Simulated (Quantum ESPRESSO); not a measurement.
## RbBr: pressure against volume, fitted and tested on a withheld row

The database entry behind the starting cell differs from later determinations by our own check (about 0.5 % short), so it need not match the best structure at ambient conditions.

System: RbBr, 1 Rb and 1 Br in the cell, space group Fm-3m. From the study “Grüneisen parameters and expansion of RbBr (Fm-3m)”.

Method: DFT PBE+D3(BJ), scalar-relativistic, plane waves, GBRV ultrasoft pseudopotentials (Quantum ESPRESSO 7.5). Settings shared by all rows: cutoff 40 Ry, 8×8×8 k-mesh, fixed occupations, SCF threshold 1.00e-12 Ry. The supercell is 8.2 Å across at its narrowest and was not tested against a larger one: only its own wavevectors are exact, and acoustic branches between them, with the entropy at low temperature, can be off.

Each row is one run; the cell is scaled evenly and the fractional positions agree within 0.0002.

The table, with one value held back (times on 8 MPI ranks of Arm Neoverse N1, shared host):

```csv
volume (Å³/atom),pressure (GPa),time
39.937,0.296,6.6 s
40.752,0.001,6.4 s
41.567,-0.262,6.3 s
42.382,?,6.6 s
43.197,-0.702,6.7 s
44.216,-0.928,6.9 s
```

**Question.** What pressure should the row at volume = 42.382 Å³/atom hold? Fit a suitable law to the other rows.

**Law.** The bulk modulus is B = −dP/d ln V, and it changes with volume, so the pressure is fitted as a parabola in u = ln(V/42.382). In symbols, P = c0 + c1 u + c2 u², with pressure in GPa.

**Fit.** Least squares on 5 rows gives c0 = -0.49602, c1 = -11.4847 and c2 = 30.8464.

```csv
volume (Å³/atom),u,computed,fit,computed − fit
39.937,-0.059421,0.296,0.2953,0.0007
40.752,-0.039219,0.001,0.0018,-0.0008
41.567,-0.019417,-0.262,-0.2614,-0.0006
43.197,0.019047,-0.702,-0.7036,0.0016
44.216,0.042363,-0.928,-0.9272,-0.0008
```

At V = 42.382, where u = 0, the slope gives B = −dP/d ln V = 11.5 GPa. The fit crosses zero pressure at u = -0.0391, V = 40.76 Å³/atom.

**Prediction.** At volume = 42.382 Å³/atom, u = 0, so the law predicts -0.4960 GPa. The computed value is -0.495 GPa, 0.0010 above the prediction (0.2 % of it). The row lies between fitted rows, so this is an interpolation. The miss is about equal to the rms residual of the fit, 0.0010.

[Logs are printed without paths, hosts, clocks, repeated set-up lines and the standing remarks that a program may print on its own settings, such as how far it seeks lower states.]

[Hosts, paths, dates, database ids (printed as entryN), source tags and the programs' standing remarks are cut or masked in the printed files.]

[A step with changed settings may run another functional than the one named; its input shows which.]
